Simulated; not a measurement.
## CdBr2 (model structure): what the settings do to the optical spectrum

How far do the settings move the optical read-outs of CdBr2 (model structure)? The cell was made here by substitution or stacking, whether or not such a phase is known.

Program: an electronic-structure code. Level of theory: DFT, PBE, plane-wave PAW, default files, scalar-relativistic, independent-particle optical response without local fields. Results are calculated unless marked as measured.

## 1. Starting point

The cell holds 3 atoms: 1 Cd and 2 Br. Its edges and angles: a = 3.998 Å, b = 3.998 Å, c = 30.090 Å, α = 90.0°, β = 90.0°, γ = 60.0°. All I replaced by Br in a single layer of CdI2. Vacuum lies along c. The height across the vacuum is the one that the program set for its solve, not the one typed.

## 2. Relaxation

The structure was built or cut out here, so it is relaxed before any spectrum is computed.

This step: DFT, PBE, plane-wave PAW, default files, scalar-relativistic, relaxation.

Contents of input.yaml:

```yaml
crystal:
  lattice:
    - [3.99828794, 0.0, 0.0]
    - [1.99914397, 3.46261893, 0.0]
    - [0.0, 0.0, 19.42214369]
  atoms:
    - { symbol: Cd, position: [0.0, 0.0, 0.49998679] }
    - { symbol: Br, position: [0.66666667, 0.66666667, 0.41904076] }
    - { symbol: Br, position: [0.33333333, 0.33333333, 0.58095924] }
  periodic: [true, true, false]
kpoints:
  mp_grid: { grid: [8, 8, 1] }
scf:
  occupations: { method: fermi_dirac, width: 0.05 }
hamiltonian:
  xc: pbe
  pseudopotentials: { kind: paw }
output:
  forces: true
  stress: true
relax:
  f_tol: 0.02
  max_steps: 50
  cell: {}
```

Command:

```sh
$ dft run input.yaml --threads 4 --pin off --max-ram 8192MiB --backend cpu --events-out ev --progress --plain --runs-dir out
```

Numbers of over 12 decimals in the logs are rounded to 6 here.

The log of the run:

```text
[...]
F+E_penalty+E_count = -13823.46734392 eV   max|allowed force component| = 1.895e-3 eV/Å   (the final SCF, on the basis selected at the relaxed cell)
  cell:  # Å, volume = 429.9727 Å³
    - [4.062065, 0, 0]
    - [2.031032, 3.517851, 0]
    - [0, 0, 30.089608]
  atoms:
    - { symbol: Cd, position: [0, 0, 0.322736] }
    - { symbol: Br, position: [0.666667, 0.666667, 0.270673] }
    - { symbol: Br, position: [0.333333, 0.333333, 0.374798] }
[key lines of the parts left out:]
SCF converged after 6 iterations
Free energy (F): -13823.467344 eV
Fermi energy:    -5.617354 eV
P = ½ c Tr σ = 0.0138 N/m
```

Wall time 14 s (4 threads of AMD EPYC 7R13 (Zen 3), shared host); peak memory 0.78 GiB.

With the open boundary the program solves in a cell lengthened to 30.1 Å along the normal; volumes below are of that cell.

The steps of the relaxation:

```tsv
step	energy less that of the first step (eV)	largest force component (eV/Å)	volume (Å³)
1	0.0000	0.1359	416.58
2	-0.0070	0.0934	422.27
3	-0.0106	0.0237	426.32
4	-0.0112	0.0019	429.97
5*	-0.0116	0.0019	429.97
```

Relaxation steps marked * repeat the geometry before them on a plane-wave basis chosen anew for their cell, so energy and pressure can jump there.

Forces are held to the 12 operations that the run works with; a distortion that breaks them can't arise in this run.

```tsv
cell as run	before	after	change
a (Å)	3.998	4.062	+1.6 %
b (Å)	3.998	4.062	+1.6 %
```

Final coordinates:

```cif
data_structure
_symmetry_space_group_name_H-M 'P 1'
_symmetry_Int_Tables_number 1
_cell_length_a 4.0621
_cell_length_b 4.0621
_cell_length_c 30.0896
_cell_angle_alpha 90.000
_cell_angle_beta 90.000
_cell_angle_gamma 60.000
_cell_volume 429.97
loop_
_atom_site_label
_atom_site_type_symbol
_atom_site_fract_x
_atom_site_fract_y
_atom_site_fract_z
_atom_site_occupancy
Cd1 Cd 0.00000 0.00000 0.32274 1
Br2 Br 0.66667 0.66667 0.27067 1
Br3 Br 0.33333 0.33333 0.37480 1
```

The relaxation ends with a largest force component of 0.0019 eV/Å.

## 3. Spectrum

The spectrum is a sum over vertical transitions between filled and empty bands at the fixed density, so many empty bands are needed.

This step: DFT, PBE, plane-wave PAW, default files, scalar-relativistic, independent-particle optical response without local fields.

Contents of input.yaml:

```yaml
crystal:
  lattice:
    - [4.0620647407, 0.0, 0.0]
    - [2.0310323704, 3.5178512573, 0.0]
    - [0.0, 0.0, 18.13]
  atoms:
    - { symbol: Cd, position: [0.0, 0.0, 0.5] }
    - { symbol: Br, position: [0.6666666667, 0.6666666667, 0.4135944076] }
    - { symbol: Br, position: [0.3333333333, 0.3333333333, 0.5864055924] }
kpoints:
  mp_grid: { grid: [8, 8, 1] }
scf:
  occupations: { method: fixed }
hamiltonian:
  xc: pbe
  pseudopotentials: { kind: paw }
output:
  optics:
    e_range: [0, 12]
    de: 0.05
    sigma: 0.1
    nscf_kmesh: { grid: [15, 15, 1] }
    bands: { spectra_wanted_up_to: 12 }
```

The log of the run:

```text
[...]
Crystal: 3 atoms, lattice volume = 259.073 Å³
Basis set: ecut = 420 eV, 5053 PW (Γ)
Bands: 21, of which v1, the nominal top of the filled ones, is band 17 counted from 1 (16 counted from 0)
[...]
k-points: 10 of 64
[...]
SCF 1 converged in 8 iterations: F = -13823.467566 eV  dr2 = 9.20e-12
[...]
SCF converged after 8 iterations
Free energy (F): -13823.467566 eV
[...]
Fermi energy:    -3.497693 eV
[...]
(head of the table of spectra)
# eps_inf(xx yy zz) = 2.270428 2.270428 2.126056
# eps_inf_bands = all
# eps_inf_summed_bands(xx yy zz) = 2.216791 2.216791 2.071921
# eps_inf_completed(xx yy zz) = 2.270428 2.270428 2.126056
# k_sum = mesh_cells
# eps2_relative_error = 0.0009
# eps_inf_relative_error = 0.0042
# f_sum_n_eff(xx yy zz) = 16.047845 16.047845 15.981096 of n_electrons = 34.000000
# f_sum_n_eff_momentum_only(xx yy zz) = 14.197915 14.197915 14.166737
# n_bands = 48
# n_bands_set_by = photon_energy
# valid_up_to_ev = 17.104778
# evaluated_top_ev = 120.350000
# all_electron_strengths = true
# band_completion = completed
# lanczos_steps = 9
# wanted_up_to_ev = 12.000000
# change_inside_cells = 0.0007 (estimated)
```

Wall time 19 s (4 threads); peak memory 1.2 GiB.

Numbers from this step:

```
static polarisability along x                         : 1.833 Å
onset (0.5 % absorbance, or the direct gap if higher) : 3.509 eV
strongest absorbance peak                             : 6.313 eV
peak absorbance                                       : 23.61 %
least direct gap on the mesh                          : 3.239 eV
bands summed                                          : 48
spectra valid up to                                   : 17.10 eV
program's estimate of the k-sum error in Im epsilon   : 0.09 %
electrons in the f-sum                                : 16.05
```

The absorbance of the free sheet, E ∥ x or y has structure finer than the step of the table below, so its rows give means over 0.5 eV, whole bins alone (the curve runs from 0 to 12 eV). Peaks (eV: height): 5.10: 15.6, 6.30: 23.5, 8.80: 13.4, 9.95: 14.2.

Absorbance of the free sheet, E ∥ x or y against photon energy; means over each step:

```tsv
photon energy (eV)	absorbance of the free sheet, E ∥ x or y (%)
2.5	0
3.0	0.00436
3.5	0.996
4.0	3.17
4.5	3.45
5.0	9.71
5.5	8.49
6.0	9.66
6.5	14.7
7.0	6.17
7.5	5.87
8.0	9.88
8.5	10.7
9.0	11.8
9.5	10.4
10.0	11.4
10.5	8.24
11.0	6.05
11.5	6.62
```

## 4. Functional LDA

The cell stays as it is, so only the potential changes with the functional.

This step: DFT, LDA, plane-wave PAW, default files, scalar-relativistic, independent-particle optical response without local fields.

Changes to input.yaml since step 3:

```diff
@@ -14,3 +14,3 @@
 hamiltonian:
-  xc: pbe
+  xc: lda
   pseudopotentials: { kind: paw }
```

The log of the run:

```text
[...]
Crystal: 3 atoms, lattice volume = 259.073 Å³
Basis set: ecut = 420 eV, 5053 PW (Γ)
Bands: 21, of which v1, the nominal top of the filled ones, is band 17 counted from 1 (16 counted from 0)
[...]
k-points: 10 of 64
[...]
SCF 1 converged in 9 iterations: F = -13507.864288 eV  dr2 = 3.02e-12
[...]
SCF converged after 9 iterations
Free energy (F): -13507.864288 eV
[...]
Fermi energy:    -3.713705 eV
[...]
(head of the table of spectra)
# eps_inf(xx yy zz) = 2.359970 2.359970 2.177707
# eps_inf_bands = all
# eps_inf_summed_bands(xx yy zz) = 2.306344 2.306344 2.123745
# eps_inf_completed(xx yy zz) = 2.359970 2.359970 2.177707
# k_sum = mesh_cells
# eps2_relative_error = 0.0008
# eps_inf_relative_error = 0.0041
# f_sum_n_eff(xx yy zz) = 16.095805 16.095805 16.039759 of n_electrons = 34.000000
# f_sum_n_eff_momentum_only(xx yy zz) = 14.207962 14.207962 14.197394
# n_bands = 48
# n_bands_set_by = photon_energy
# valid_up_to_ev = 17.194437
# evaluated_top_ev = 120.250000
# all_electron_strengths = true
# band_completion = completed
# lanczos_steps = 9
# wanted_up_to_ev = 12.000000
# change_inside_cells = 0.0007 (estimated)
```

It took 18 s on 4 threads; peak memory 1.2 GiB.

Read-outs, printed or worked out from the files:

- static polarisability along x: 1.962 Å
- onset (0.5 % absorbance, or the direct gap if higher): 3.280 eV
- strongest absorbance peak: 6.100 eV
- peak absorbance: 23.55 %
- least direct gap on the mesh: 3.000 eV
- spectra valid up to: 17.19 eV
- program's estimate of the k-sum error in Im epsilon: 0.08 %
- electrons in the f-sum: 16.10

The absorbance of the free sheet has structure finer than the step of the table below, so its rows give means over 0.5 eV, whole bins alone (the curve runs from 0 to 12 eV). Peaks (eV: height): base run 5.10: 15.6, 6.30: 23.5, 8.80: 13.4, 9.95: 14.2; functional LDA 4.90: 16.0, 6.10: 23.5, 8.60: 13.0, 9.80: 14.1.

The runs together. Absorbance of the free sheet against photon energy; means over each step:

```tsv
photon energy (eV)	base run (%)	functional LDA (%)
2.5	0	0
3.0	0.00436	0.0782
3.5	0.996	2.31
4.0	3.17	3.38
4.5	3.45	3.84
5.0	9.71	11.7
5.5	8.49	8.03
6.0	9.66	15.6
6.5	14.7	9.22
7.0	6.17	5.81
7.5	5.87	6.21
8.0	9.88	10.7
8.5	10.7	11.6
9.0	11.8	9.91
9.5	10.4	10.9
10.0	11.4	10.7
10.5	8.24	7.58
11.0	6.05	5.64
11.5	6.62	6.25
```

The static polarisability goes from 1.83 to 1.96 Å, the least direct gap goes from 3.24 to 3.00 eV, the onset goes from 3.51 to 3.28 eV and the strongest peak goes from 6.31 to 6.10 eV, at about the same cost.

## 5. Biaxial strain, x +4.0 %, y +4.0 %

How does the response follow a deformation of the cell?

This step: DFT, PBE, plane-wave PAW, default files, scalar-relativistic, independent-particle optical response without local fields.

input.yaml, the sections that differ from step 4:

```yaml
crystal:
  lattice:
    - [4.2245473303, 0.0, 0.0]
    - [2.1122736652, 3.6585653076, 0.0]
    - [0.0, 0.0, 18.13]
  atoms:
    - { symbol: Cd, position: [0.0, 0.0, 0.5] }
    - { symbol: Br, position: [0.6666666667, 0.6666666667, 0.4135944076] }
    - { symbol: Br, position: [0.3333333333, 0.3333333333, 0.5864055924] }
kpoints:
  mp_grid: { grid: [7, 7, 1] }
hamiltonian:
  xc: pbe
  pseudopotentials: { kind: paw }
# scf, output: as in step 4
```

The log of the run:

```text
[...]
Crystal: 3 atoms, lattice volume = 280.213 Å³
Basis set: ecut = 420 eV, 5467 PW (Γ)
Bands: 21, of which v1, the nominal top of the filled ones, is band 17 counted from 1 (16 counted from 0)
[...]
k-points: 8 of 49
[...]
SCF 1 converged in 8 iterations: F = -13823.395983 eV  dr2 = 3.85e-12
[...]
SCF converged after 8 iterations
Free energy (F): -13823.395983 eV
[...]
Fermi energy:    -3.921149 eV
[...]
(head of the table of spectra)
# eps_inf(xx yy zz) = 2.272688 2.272688 2.102598
# eps_inf_bands = all
# eps_inf_summed_bands(xx yy zz) = 2.220955 2.220955 2.050207
# eps_inf_completed(xx yy zz) = 2.272688 2.272688 2.102598
# k_sum = mesh_cells
# eps2_relative_error = 0.0007
# eps_inf_relative_error = 0.0041
# f_sum_n_eff(xx yy zz) = 15.813214 15.813214 15.717380 of n_electrons = 34.000000
# f_sum_n_eff_momentum_only(xx yy zz) = 14.014187 14.014187 13.965292
# n_bands = 49
# n_bands_set_by = photon_energy
# valid_up_to_ev = 16.890560
# evaluated_top_ev = 119.850000
# all_electron_strengths = true
# band_completion = completed
# lanczos_steps = 9
# wanted_up_to_ev = 12.000000
# change_inside_cells = 0.0005 (estimated)
```

Wall time 19 s (4 threads); peak memory 1.2 GiB; 72 s of CPU time.

Read-outs, printed or worked out from the files:

```
static polarisability along x                         : 1.836 Å
onset (0.5 % absorbance, or the direct gap if higher) : 3.151 eV
strongest absorbance peak                             : 6.257 eV
peak absorbance                                       : 17.00 %
least direct gap on the mesh                          : 2.980 eV
bands summed                                          : 49
spectra valid up to                                   : 16.89 eV
program's estimate of the k-sum error in Im epsilon   : 0.07 %
electrons in the f-sum                                : 15.81
```

The atoms keep their fractional positions in the strained cell; they aren't relaxed.

The absorbance of the free sheet has structure finer than the step of the table below, so its rows give means over 0.5 eV, whole bins alone (the curve runs from 0 to 12 eV). Peaks (eV: height): base run 5.10: 15.6, 6.30: 23.5, 8.80: 13.4, 9.95: 14.2; biaxial strain, x +4.0 %, y +4.0 % 4.70: 13.5, 5.70: 10.5, 6.25: 17.0, 8.55: 13.5, 9.75: 12.7, 11.25: 7.11.

The runs together. Table of absorbance of the free sheet by photon energy; means over each step:

```tsv
photon energy (eV)	base run (%)	biaxial strain, x +4.0 %, y +4.0 % (%)
2.5	0	0
3.0	0.00436	0.287
3.5	0.996	3.09
4.0	3.17	3.48
4.5	3.45	7.94
5.0	9.71	7.67
5.5	8.49	8.11
6.0	9.66	8.10
6.5	14.7	10.4
7.0	6.17	5.86
7.5	5.87	5.92
8.0	9.88	9.52
8.5	10.7	11.4
9.0	11.8	7.36
9.5	10.4	9.43
10.0	11.4	10.5
10.5	8.24	6.13
11.0	6.05	5.87
11.5	6.62	5.56
```

The static polarisability hardly moves (1.833 to 1.836 Å), the least direct gap goes from 3.24 to 2.98 eV, the onset goes from 3.51 to 3.15 eV and the strongest peak goes from 6.31 to 6.26 eV, at about the same cost.

## 6. A changed input

In this try the input is made faulty on purpose, to show what that does.

Changes to input.yaml since step 5:

```diff
@@ -2,4 +2,4 @@
   lattice:
-    - [4.2245473303, 0.0, 0.0]
-    - [2.1122736652, 3.6585653076, 0.0]
+    - [4.0620647407, 0.0, 0.0]
+    - [2.0310323704, 3.5178512573, 0.0]
     - [0.0, 0.0, 18.13]
@@ -10,5 +10,6 @@
 kpoints:
-  mp_grid: { grid: [7, 7, 1] }
+  mp_grid: { grid: [8, 8, 1] }
 scf:
   occupations: { method: fixed }
+  max_iter: 60
 hamiltonian:
@@ -20,3 +21,3 @@
     de: 0.05
-    sigma: 0.1
+    sigma: 1.5
     nscf_kmesh: { grid: [15, 15, 1] }
```

The log of the run:

```text
[...]
Crystal: 3 atoms, lattice volume = 259.073 Å³
Basis set: ecut = 420 eV, 5053 PW (Γ)
Bands: 21, of which v1, the nominal top of the filled ones, is band 17 counted from 1 (16 counted from 0)
Symmetry: 12 space group operations
[...]
k-points: 10 of 64
[...]
SCF iter   1: F=—  HF=-13823.467497 eV  |F-HF|=—  |Δ(HF+E_count)|=         —  Δρ=3.92e-4  dr2=3.51e-4  ethr=1.77e-3  ⟨swp⟩=6.9  Hψ=1007  notcnv=0  defer=17
[...]
SCF iter   8: F=-13823.467566 eV  HF=-13823.467566 eV  |F-HF|=1.82e-12  |Δ(HF+E_count)|=  1.67e-10  Δρ=5.73e-8  dr2=9.20e-12  ethr=1.00e-12  ⟨swp⟩=13.6  Hψ=1141  notcnv=0
SCF 1 converged in 8 iterations: F = -13823.467566 eV  dr2 = 9.20e-12
[...]
NSCF: frozen V_eff on 27 k-points
[...]
output.optics: what the bands over the 69 summed would add to eps1, eps2 and the energy-loss function is held between a lower and an upper bound (6 Lanczos steps). eps1, eps2 and their loss function (loss_summed_bands) are given on every row as the summed bands alone make them. Along an axis, on a row where the two bounds hold the loss function to about 1 % of the greater of itself and 0.5 % of |1/eps|, its cell (loss_completed) is given, with the completed eps1 and eps2 that it is formed of (a cell that is left empty reads nan in the table and null in the record). The two bounds hold it so along every axis on all 241 rows up to 12.000 eV. [rest of the remark cut]
SCF converged after 8 iterations
Free energy (F): -13823.467566 eV
[...]
Internal energy: -13823.467566 eV  (E = F + TS)
E sigma→0 (E₀):  -13823.467566 eV
Fermi energy:    -3.497693 eV
[...]
--- Band table (eV; the first three rows and the last of 10) ---
  k-point 0: bands = [... 13 lower, -3.8692, -3.8692, -3.4977, -3.4977, -0.2589, 1.8764, 3.4674, 3.5509]
  k-point 1: bands = [... 13 lower, -4.0278, -4.0174, -3.8305, -3.5012, 0.1485, 2.3960, 3.4448, 3.6993]
  k-point 2: bands = [... 13 lower, -4.4119, -4.3337, -3.8834, -3.5326, 0.6102, 2.7023, 3.8983, 4.1099]
  k-point 9: bands = [... 13 lower, -5.3682, -4.9909, -3.8955, -3.7563, 0.8074, 3.8348, 4.1801, 5.3001]
```

It took 19 s on 4 threads; peak memory 1.2 GiB; 70 s of CPU time.

The run finished. A setting was moved off its sound value on purpose, so it serves as a test and not as the result.

The fault put into the input: lines several electronvolts wide (output.optics.sigma = 1.5).

The base run's input doesn't have this fault.

The static polarisability goes from 1.83 to 1.89 Å, the least direct gap stays at 3.24 eV and the strongest peak, at 6.31 eV before, now lies at 9.16 eV (another peak of like height takes the lead), at about the same cost. The lines are 1.5 eV wide here and 0.1 eV there, which moves peaks by itself.

The absorbance of the free sheet has structure finer than the step of the table below, so its rows give means over 0.25 eV, whole bins alone (the curve runs from 0 to 12 eV). Peaks (eV: height): sound run 5.100: 15.6, 6.300: 23.5, 8.800: 13.4, 9.950: 14.2; this run 9.150: 10.2.

The runs together. Absorbance of the free sheet against photon energy; means over each step:

```tsv
photon energy (eV)	sound run (%)	this run (%)
0.50	0	8.3e-4
0.75	0	0.00259
1.00	0	0.00676
1.25	0	0.0158
1.50	0	0.0337
1.75	0	0.0669
2.00	0	0.125
2.25	0	0.219
2.50	0	0.365
2.75	0	0.579
3.00	3.9e-4	0.879
3.25	0.0578	1.28
3.50	0.678	1.79
3.75	2.77	2.41
4.00	3.15	3.13
4.25	3.44	3.94
4.50	3.44	4.82
4.75	3.75	5.73
5.00	11.4	6.62
5.25	10.5	7.46
5.50	8.54	8.20
5.75	7.71	8.80
6.00	7.98	9.26
6.25	18.8	9.55
6.50	14.1	9.70
6.75	7.38	9.72
7.00	6.23	9.68
7.25	5.31	9.62
7.50	5.43	9.58
7.75	8.27	9.59
8.00	9.81	9.67
8.25	10.8	9.80
8.50	9.93	9.96
8.75	12.7	10.1
9.00	11.9	10.2
9.25	9.95	10.2
9.50	11.1	10.1
9.75	9.94	9.93
10.00	12.5	9.64
10.25	10.2	9.27
10.50	8.34	8.85
10.75	6.05	8.40
11.00	5.92	7.94
11.25	6.49	7.51
11.50	6.35	7.11
11.75	6.81	6.75
```

[end of part 1 of 2]

[Logs are printed without paths, hosts, clocks, repeated set-up lines and the standing remarks that a program may print on its own settings, such as how far it seeks lower states.]

[Hosts, paths, dates, database ids (printed as entryN), source tags and the programs' standing remarks are cut or masked in the printed files.]
